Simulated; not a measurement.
## Sn (I4_1/amd): ballistic conductance

Is Sn (I4_1/amd) a good ballistic conductor along one low-index direction?

Method: plane-wave DFT, PBE, fully relativistic PAW files, spin-orbit coupling; ballistic transport by layer matching (Landauer), zero bias.

Report form: the programs' logs are mostly left out.

**1. Set-up**

Symmetry: I4_1/amd, No. 141, tetragonal system. The conventional cell has a = 5.839 Å, b = 5.839 Å, c = 3.188 Å, α = 90.00°, β = 90.00°, γ = 90.00°. Sn has 6 Sn at 3.03 to 3.19 Å nearest.

**2. Ground state**

A single point of the primitive cell comes first: the pressure and the density of states show where the cell and the Fermi level stand.

Input file input.yaml:

```yaml
crystal:
  lattice:
    - [-2.919644075, 2.919644075, 1.5938]
    - [2.919644075, -2.919644075, 1.5938]
    - [2.919644075, 2.919644075, -1.5938]
  atoms:
    - { symbol: Sn, position: [0.0, 0.0, 0.0] }
    - { symbol: Sn, position: [0.75, 0.25, 0.5] }
hamiltonian:
  xc: pbe
  pseudopotentials: { kind: paw_fr }
scf:
  occupations: { method: fermi_dirac, width: 0.1 }
magnetization:
  noncollinear: true
  spin_orbit: true
kpoints:
  mp_grid: { grid: [15, 15, 15] }
output:
  dos: { projected: false, e_range: [-8, 6], de: 0.05 }
  forces: true
  stress: true
```

Started as:

```console
$ dft run input.yaml --threads 4 --pin off --max-ram 8192MiB --backend cpu --events-out ev --progress --plain --runs-dir out
```

Elapsed: 7.5 s, on 4 threads of AMD EPYC 9R45, shared host; peak memory 1.1 GiB.

This step gave:

| Property | Result |
| --- | --- |
| free energy | -12052.6390 eV |
| energy at zero smearing | -12052.6233 eV |
| Fermi energy | 10.72 eV |
| pressure | 2.412 GPa |

The density of states has structure finer than the step of the table below, so its rows give means over 0.25 eV, whole bins alone (the curve runs from -8 to 3.1 eV). Peaks (eV: height): -6.850: 1.14, -5.300: 0.820, -1.300: 1.46, 0.900: 1.10, 2.650: 1.22.

Cut short of the highest computed levels, where the bands run out. Density of states against energy, zero at the Fermi level; means over each step:

energy (eV), density of states (states/eV a cell) and a bar from the least value:
```
    -7.75       0.77 ###########
    -7.50       0.90 ###############
    -7.25       0.95 #################
    -7.00       1.07 ####################
    -6.75       1.02 ###################
    -6.50       0.64 #######
    -6.25       0.51 ###
    -6.00       0.51 ###
    -5.75       0.54 ####
    -5.50       0.61 ######
    -5.25       0.69 #########
    -5.00       0.47 ##
    -4.75       0.40 
    -4.50       0.43 #
    -4.25       0.43 #
    -4.00       0.46 ##
    -3.75       0.72 ##########
    -3.50       0.92 ################
    -3.25       0.96 #################
    -3.00       0.91 ###############
    -2.75       0.92 ################
    -2.50       0.93 ################
    -2.25       0.96 #################
    -2.00       1.08 ####################
    -1.75       1.18 #######################
    -1.50       1.40 ##############################
    -1.25       1.36 #############################
    -1.00       1.07 ####################
    -0.75       1.01 ##################
    -0.50       1.02 ###################
    -0.25       0.95 #################
     0.00       0.95 ################
     0.25       0.94 ################
     0.50       0.95 #################
     0.75       1.02 ##################
     1.00       1.03 ###################
     1.25       0.86 ##############
     1.50       0.88 ##############
     1.75       1.02 ###################
     2.00       1.02 ###################
     2.25       1.11 #####################
     2.50       1.15 ######################
     2.75       1.16 #######################
```

The pressure of 2.4 GPa shows that this functional would expand the cell, by an amount that the stiffness sets; the lattice is kept as given.

**3. Current along the normal of (110)**

The cell is set up so that its first two vectors span the (110) plane. A perfect crystal passes every channel, so the count of right-moving states at the Fermi level is the result. The mesh across the current, 18×24, is finer than the density's, because channels open and close sharply across the zone. Energies from -0.27 to 0.27 eV in steps of 0.036 eV cover the slope of the Fermi function at 300 K, so the program can form a conductance.

System of this step: Sn. The structure is tetragonal, space group I4_1/amd (No. 141). The conventional cell has a = 5.839 Å, b = 5.839 Å, c = 3.188 Å, α = 90.00°, β = 90.00°, γ = 90.00°. Nearest to Sn lie 6 Sn at 3.03 to 3.19 Å. built on the (1 1 0) plane.

input.yaml, the sections that differ from step 2:

```yaml
crystal:
  lattice:
    - [4.4259283195, 0.0, 0.0]
    - [1.1478714776, 2.9737492885, 0.0]
    - [0.0, 0.0, 8.2580004963]
  atoms:
    - { symbol: Sn, position: [0.0, 0.0, 0.0] }
    - { symbol: Sn, position: [0.5, 0.0, 0.25] }
    - { symbol: Sn, position: [0.0, 0.5, 0.5] }
    - { symbol: Sn, position: [0.5, 0.5, 0.75] }
kpoints:
  mp_grid: { grid: [10, 13, 5] }
output:
  transmission:
    leads: [[0, 0]]
    kmesh: [18, 24]
    e_range: [-0.27, 0.27]
    de: 0.036
# hamiltonian, scf, magnetization: as in step 2
```

Run time: 8.5 min. Hardware: 4 threads; peak memory 2.2 GiB; 31 min of CPU time.

This step gave:

```
free energy                                : -24105.2822 eV
energy at zero smearing                    : -24105.2517 eV
Fermi energy                               : 10.70 eV
cell area                                  : 13.16 Å²
ballistic conductance of the lead          : 9.31e14 S/m²
estimated errors of the lead's conductance : 0, 7, 0.1 % (band edges, k-mesh, distance from neutral)
lead conductance per cell                  : 1.581 G₀
```

Both spins together. The open channels, zone mean, lead by energy, zero at the Fermi level:

```csv
energy (eV),"open channels, zone mean, lead"
-0.270,3.19
-0.234,3.19
-0.198,3.24
-0.162,3.14
-0.126,3.05
-0.090,3.02
-0.054,3.05
-0.018,3.18
0.018,3.21
0.054,3.12
0.090,3.15
0.126,3.16
0.162,3.18
0.198,3.15
0.234,3.20
0.270,3.18
```

Open channels over k1 and k2. At -0.0180 eV from the Fermi level (the log's summary may quote the solved energy on the other side of it), spin spinor.

Ten even steps from '_' (0.00) to '@' (6.00):
```
**----------------****----------****
------------------****--******--****
@@@@--------@@@@@@**********--****@@
------------------__****__****__----
--------------****--**************--
****************--**--------********
**@@@@@@****----********--****----**
********------****--****--****------
******------******************------
******----********************------
****------********************------
****----**********************----**
**------********************------**
**------********************----****
**------******************------****
**------****--****--****------******
****----****--********----****@@@@@@
**********--------**--**************
----**************--****------------
------__****__****__----------------
@@@@****--**********@@@@@@--------@@
--****--******--****----------------
******----------****----------------
****------------******------------**
```
Columns: k1 (b1) from -0.5 to 0.444; rows upwards: k2 (b2) from -0.5 to 0.458.

Spin spinor, k parallel (0, 0); listed up to 1.5 Å⁻¹. Table of Im kz of the slowest decaying states by energy, zero at the Fermi level:

```csv
energy (eV),decay 1 (Å⁻¹),decay 2 (Å⁻¹)
-0.270,0.491,1.18
-0.234,0.485,1.18
-0.198,0.480,1.17
-0.162,0.474,1.17
-0.126,0.469,1.17
-0.090,0.464,1.16
-0.054,0.459,1.16
-0.018,0.454,1.16
0.018,0.449,1.15
0.054,0.444,1.15
0.090,0.439,1.15
0.126,0.435,1.15
0.162,0.430,1.14
0.198,0.425,1.14
0.234,0.421,1.14
0.270,0.416,1.13
```

Slowest decay crystal 0 over k1 and k2. At -0.0180 eV from the Fermi level (the log's summary may quote the solved energy on the other side of it), spin spinor.

Values in units of 1e-3, 12 rows by 16 columns, each cell a mean:
```
0.0 0.0 0.0 0.0 0.0 0.0 0.0 0.0 0.0 0.0 0.0 0.0 0.0 0.0 0.0 0.0
0.0 0.0 0.0 0.0 0.0 0.0 0.0 0.0 9.1 0.0 2.7 4.5 0.0 6.8 2.3 0.0
0.0 0.0 0.0 0.0 0.0 0.0 0.0 0.0 0.0 0.0 0.0 0.0 0.0 0.0 0.0 0.0
0.0 0.0 0.0 0.0 0.0 0.0 0.0 0.0 0.0 0.0 0.0 0.0 0.0 0.0 0.0 0.0
0.0 0.0 0.0 0.0 0.0 0.0 0.0 0.0 0.0 0.0 0.0 0.0 0.0 0.0 0.0 0.0
0.0 0.0 0.0 0.0 0.0 0.0 0.0 0.0 0.0 0.0 0.0 0.0 0.0 0.0 0.0 0.0
0.0 0.0 0.0 0.0 0.0 0.0 0.0 0.0 0.0 0.0 0.0 0.0 0.0 0.0 0.0 0.0
0.0 0.0 0.0 0.0 0.0 0.0 0.0 0.0 0.0 0.0 0.0 0.0 0.0 0.0 0.0 0.0
0.0 0.0 0.0 0.0 0.0 0.0 0.0 0.0 0.0 0.0 0.0 0.0 0.0 0.0 0.0 0.0
0.0 0.0 3.4 5.7 0.0 5.4 1.8 0.0 9.1 0.0 0.0 0.0 0.0 0.0 0.0 0.0
0.0 0.0 0.0 0.0 0.0 0.0 0.0 0.0 0.0 0.0 0.0 0.0 0.0 0.0 0.0 0.0
0.0 0.0 0.0 0.0 0.0 0.0 0.0 0.0 0.0 0.0 0.0 0.0 0.0 0.0 0.0 0.0
```
Columns: k1 (b1) from -0.5 to 0.444; rows upwards: k2 (b2) from -0.5 to 0.458.

The program's largest error estimate for it is 7 %, from the k-mesh.

By hand: G/A = G0 N/A = 7.748×10⁻⁵ S × 1.581 / 13.16×10⁻²⁰ m² = 0.931×10¹⁵ S/m², with N the thermal mean of the channels per spin.

**4. Current along the normal of (110), with changed settings**

The run is repeated with changed settings as a check of sensitivity.

This step: plane-wave DFT, PBE, fully relativistic PAW files, spin-orbit coupling; ballistic transport by layer matching (Landauer), zero bias; changed: kpoints.mp_grid.grid = [5, 6, 2], scf.occupations.method = "gaussian", scf.occupations.width = 0.05, scf.mixing.algorithm = "broyden", scf.mixing.beta = 0.5.

Edit input.yaml of step 3 so:

```diff
@@ -14,3 +14,4 @@
 scf:
-  occupations: { method: fermi_dirac, width: 0.1 }
+  occupations: { method: gaussian, width: 0.05 }
+  mixing: { algorithm: broyden, beta: 0.5 }
 magnetization:
@@ -19,3 +20,3 @@
 kpoints:
-  mp_grid: { grid: [10, 13, 5] }
+  mp_grid: { grid: [5, 6, 2] }
 output:
```

The job ended after 9.7 min (4 threads; peak memory 1.4 GiB; 35 min of CPU time).

Residual by cycle:

cycle, log10 residual and a bar from the least value:
```
        1       -0.7 ##############################
        2       -1.2 ############################
        3       -2.6 ######################
        4       -3.7 #################
        5       -4.0 ################
        6       -6.1 #######
        7       -6.0 #######
        8       -7.7
```

The run finished with changed settings (kpoints.mp_grid.grid = [5, 6, 2], scf.occupations.method = "gaussian", scf.occupations.width = 0.05, scf.mixing.algorithm = "broyden" and scf.mixing.beta = 0.5); it serves as a test.

Side by side:

```csv
quantity,this run,sound run,difference
free energy (eV),-24105.29,-24105.28,-0.00399
energy at zero smearing (eV),-24105.28,-24105.25,-0.0330
Fermi energy (eV),10.879,10.696,0.183
ballistic conductance of the lead (S/m²),9.360e14,9.306e14,5.4e12
lead conductance per cell (G₀),1.5899,1.5807,0.00917
```

**5. What came out**

| Item | Value |
| --- | --- |
| Sharvin conductance along the normal of (110) | 9.3e14 S/m² |

Sn (I4_1/amd) conducts ballistically at 0.93×10¹⁵ S/m² along the one direction obtained, near copper's free-electron value, G0 k_F²/4π = 1.14×10¹⁵ S/m² for k_F = 1.36 Å⁻¹. One direction alone gave a result, so the anisotropy and an average ρλ aren't obtained. A ballistic conductance counts channels; it says nothing of how often electrons scatter.

[Logs are printed without paths, hosts, clocks, repeated set-up lines and the standing remarks that a program may print on its own settings, such as how far it seeks lower states.]

[Hosts, paths, dates, database ids (printed as entryN), source tags and the programs' standing remarks are cut or masked in the printed files.]
